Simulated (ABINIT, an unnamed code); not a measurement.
An input for ABINIT 10.8.3 (AgBr (Bromargyrite)):

```
acell 3*1.0 Angstrom
rprim 
  0.000000000000 2.887250000000 2.887250000000
  2.887250000000 0.000000000000 2.887250000000
  2.887250000000 2.887250000000 0.000000000000
ntypat 2
znucl 47 35
natom 2
typat 1 2
xred 
  0.000000000000 0.000000000000 0.000000000000
  0.500000000000 0.500000000000 0.500000000000
pp_dirpath "pseudos"
pseudos "Ag.upf, Br.upf"
ecut 37
ngkpt 4 4 4
nshiftk 1
shiftk 0 0 0
kptopt 1
chksymbreak 0
istwfk *1
occopt 1
irdwfk 1
optdriver 99
bs_calctype 1
mbpt_sciss 0.926 eV
bs_loband 6
nband 15
bs_exchange_term 0
bs_coulomb_term 11
bs_coupling 0
bs_algorithm 1
bs_freq_mesh 0 7 0.05 eV
zcut 0.15 eV
ecuteps 4
ecutwfn 18.5
inclvkb 2
irdscr 1
indata_prefix "in"
outdata_prefix "out"
tmpdata_prefix "tmp"
```

```sh
OMP_NUM_THREADS=1 mpirun -n 4 abinit run.abi > log
```

**Question.** Estimate wall time and host memory on 4 MPI ranks of Arm Neoverse V2, shared host.

It took 26 s; on shared hardware allow 13 s to 52 s. Peak host memory was 0.37 GiB.

The kernel grows as the square of the matrix size, and full diagonalisation as its cube.

[Paths, hosts, dates, memory and timing lines, banners, echoed tables and standing remarks are left out of the program output.]

[Logs are printed without paths, hosts, clocks, repeated set-up lines and the standing remarks that a program may print on its own settings, such as how far it seeks lower states.]

[Runs of the session that timed out or met a known fault of the program may be left out.]

[Hosts, paths, dates, database ids (printed as entryN), source tags and the programs' standing remarks are cut or masked in the printed files.]

[G0W0 gaps are taken among the corrected bands and points alone; a level outside them can change the order at an edge.]

[Where the unnamed code stands beside ABINIT at settings called matched, ABINIT's density can come from a denser mesh and the files from another edition; pairs whose starting gaps differed by over 0.03 eV were left out, so agreement reads better than it is.]
